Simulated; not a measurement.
# HfO2 (Fm-3m) under uniaxial strain along [110], part 2 of 2

Wanted: the shifts of the zone-centre modes of HfO2 (Fm-3m) with strain.

DFT LDA, scalar-relativistic, plane waves, PAW; PAW set soft_1.

So far, highest optical mode at the zone centre (no LO-TO term) (cm⁻¹): step 5 (modes at rest) 596; step 7 (strain 4 %) 601.

### 9. Zone-centre modes of the member: uniaxial strain of -4 % along [110]

The zone-centre modes follow for uniaxial strain of -4 % along [110].

Input file input.yaml:

```yaml
crystal:
  lattice:
    - [-0.0826437383, 2.4834753375, 2.5101259301]
    - [2.4834753375, -0.0826437383, 2.5101259301]
    - [2.4008315992, 2.4008315992, 0.0]
  atoms:
    - { symbol: O, position: [0.2557704338, 0.2557704338, 0.2442295662] }
    - { symbol: O, position: [0.7442295662, 0.7442295662, 0.7557704338] }
    - { symbol: Hf, position: [0.0, 0.0, 0.0] }
kpoints:
  mp_grid: { grid: [8, 8, 8] }
hamiltonian:
  xc: lda
  pseudopotentials: { kind: paw, paw: { folder: soft_1 }, xc_functional: pbe }
scf:
  occupations: { method: fixed }
output:
  eigenvalues: true
phonons:
  method: dfpt
```

Launch:

```sh
$ dft run input.yaml --threads 8 --pin off --max-ram 20480MiB --backend cpu --events-out ev --progress --plain --runs-dir out
```

It took 14 s on 8 threads of Arm Neoverse N1, shared host; peak memory 0.64 GiB; 91 s of CPU time.

This step gave:

```
sum-rule residual before enforcement                    : 2.12e-4 eV/Å²
highest optical mode at the zone centre (no LO-TO term) : 616.1 cm⁻¹
lowest optical zone-centre mode                         : 221.2 cm⁻¹
```

Without the LO-TO term. Patterns of degenerate modes are one choice out of their space. The modes at Γ (shares of kinetic energy by element, %):

| mode | frequency (cm⁻¹) | symmetry | O % | Hf % |
| --- | --- | --- | --- | --- |
| 1 | 0.0 | acoustic | 15 | 85 |
| 2 | 0.0 | acoustic | 15 | 85 |
| 3 | 0.0 | acoustic | 15 | 85 |
| 4 | 221.2 | B2u | 85 | 15 |
| 5 | 264.7 | B1u | 85 | 15 |
| 6 | 290.6 | B3u | 85 | 15 |
| 7 | 599.7 | Ag | 100 | 0 |
| 8 | 604.7 | B3g | 100 | 0 |
| 9 | 616.1 | B2g | 100 | 0 |

Without the LO-TO term the lowest optical mode is real, 221 cm⁻¹, and the highest lies at 616.1 cm⁻¹.

Between step 5 and this run (strain -4 %) the value for the highest optical mode at the zone centre (no LO-TO term) moves from 596 cm⁻¹ to 616 cm⁻¹ (+3 %).

### 10. The series together

The members are set side by side, also those not shown above.

Stress is positive in compression; energies are extrapolated to zero smearing, and E0 is that at rest; the edges not held and the atoms are relaxed in each cell. State of the crystal along the series:

| strain (%) | stress along the axis (GPa) | free strain along [-110] (%) | free strain along [001] (%) | E - E0 (meV/atom) | gap on mesh (eV) |
| --- | --- | --- | --- | --- | --- |
| -4 | 10.54 | 2.609 | 0.3703 | 13.57 | 3.657 |
| -3 | 7.732 | 1.953 | 0.2606 | 7.461 | 3.659 |
| -2 | 5.053 | 1.297 | 0.1629 | 3.23 | 3.66 |
| -1 | 2.492 | 0.6429 | 0.07635 | 0.7564 | 3.661 |
| 0 | 0.001431 | 0 | 0 | 0 | 3.661 |
| 1 | -2.432 | -0.6301 | -0.0674 | 0.727 | 3.638 |
| 2 | -4.829 | -1.243 | -0.1265 | 3.059 | 3.612 |
| 3 | -7.194 | -1.835 | -0.1772 | 6.906 | 3.586 |
| 4 | -9.541 | -2.402 | -0.2214 | 12.22 | 3.561 |

Without the LO-TO term; optical modes are counted from below at rest and tracked from member to member by their patterns, and modes that stay within 0.3 cm⁻¹ of each other stand once; labels, where given, are those at rest, then, where named, those of the strained cell; the edges not held and the atoms are relaxed in each cell. Optical modes along the series:

| strain (%) | optical mode 1 T1u single part (cm⁻¹) | optical mode 2 T1u single part (cm⁻¹) | optical mode 3 T1u single part (cm⁻¹) | optical mode 4 T2g single part (cm⁻¹) | optical mode 5 T2g single part (cm⁻¹) | optical mode 6 T2g to Ag single part (cm⁻¹) |
| --- | --- | --- | --- | --- | --- | --- |
| -4 | 290.6 | 264.7 | 221.2 | 616.1 | 604.7 | 599.7 |
| -3 | 281.1 | 259.6 | 228.8 | 611.8 | 602.8 | 598.1 |
| -2 | 270.9 | 255.2 | 235.9 | 607.1 | 600.8 | 597 |
| -1 | 260.1 | 251.4 | 242.4 | 602.1 | 598.7 | 596.5 |
| 0 | 248.3 | 248.3 | 248.3 | 596.5 | 596.5 | 596.5 |
| 1 | 235.8 | 246 | 254.1 | 590.3 | 594.1 | 597 |
| 2 | 222 | 244.2 | 259.5 | 583.6 | 591.7 | 598 |
| 3 | 206.8 | 243 | 264.7 | 576.4 | 589.3 | 599.4 |
| 4 | 189.9 | 242.3 | 269.6 | 568.5 | 586.8 | 601.1 |

Value and slope at zero strain of a cubic (a lower polynomial where under five rows exist) through the rows within 2 % of rest. Slopes at rest:

| mode | frequency (cm⁻¹) | shift per percent of strain (cm⁻¹) | shift per GPa of compressive stress (cm⁻¹) |
| --- | --- | --- | --- |
| optical mode 1 T1u single part | 248.4 | -12.12 | 4.93 |
| optical mode 2 T1u single part | 248.4 | -2.73 | 1.11 |
| optical mode 3 T1u single part | 248.4 | 5.84 | -2.38 |
| optical mode 4 T2g single part | 596.5 | -5.85 | 2.38 |
| optical mode 5 T2g single part | 596.5 | -2.31 | 0.94 |
| optical mode 6 T2g to Ag single part | 596.5 | 0.28 | -0.11 |

### 11. Summary of results

```
members                                                          : 9
highest optical mode at the zone centre (no LO-TO term), at rest : 596.5 cm⁻¹
Young’s modulus along [110]                                      : 246 GPa
optical mode 3 T1u single part, shift per percent                : 5.84 cm⁻¹
optical mode 4 T2g single part, shift per percent                : -5.85 cm⁻¹
optical mode 5 T2g single part, shift per percent                : -2.31 cm⁻¹
optical mode 6 T2g to Ag single part, shift per percent          : 0.28 cm⁻¹
```

In words: The stress changes by 2.46 GPa for each percent, a Young’s modulus of 246 GPa along [110]. For each percent the free edges respond with -0.64 % along [-110] and -0.07 % along [001]. The strain lowers the symmetry: the level at 596.5 cm⁻¹ splits, into 616.1, 604.7 and 599.7 cm⁻¹ at -4 %. Within 2 % of rest optical mode 2 T1u single part and optical mode 6 T2g to Ag single part bend away from a straight line, so a single slope holds only near rest. The fastest shift in the table of slopes is -12.1 cm⁻¹ for each percent (optical mode 1 T1u single part), or 4.9 cm⁻¹ for each GPa of compressive stress. For small strain, the measured shift of a line that Raman or infrared light can see, divided by its slope, estimates the stress, if the state of stress is of this kind. For infrared-active modes these slopes hold for the transverse lines; longitudinal ones carry the field and shift otherwise. These are harmonic frequencies at zero temperature: anharmonic shifts, linewidths and thermal expansion are left out. Spin-orbit coupling is left out, which can matter for the heavy elements here. The PAW files were made for PBE; the program adapts parts of them to the functional of the run, but their partial waves stay those of PBE, an approximation that was not tested in this session. Only the zone centre was solved, so an instability at another wavevector cannot show here. The cubic phase of this oxide is a high-temperature one, known to be unstable at zero temperature to an oxygen mode at X.

[Logs are printed without paths, hosts, clocks, repeated set-up lines and the standing remarks that a program may print on its own settings, such as how far it seeks lower states.]

[Hosts, paths, dates, database ids (printed as entryN), source tags and the programs' standing remarks are cut or masked in the printed files.]
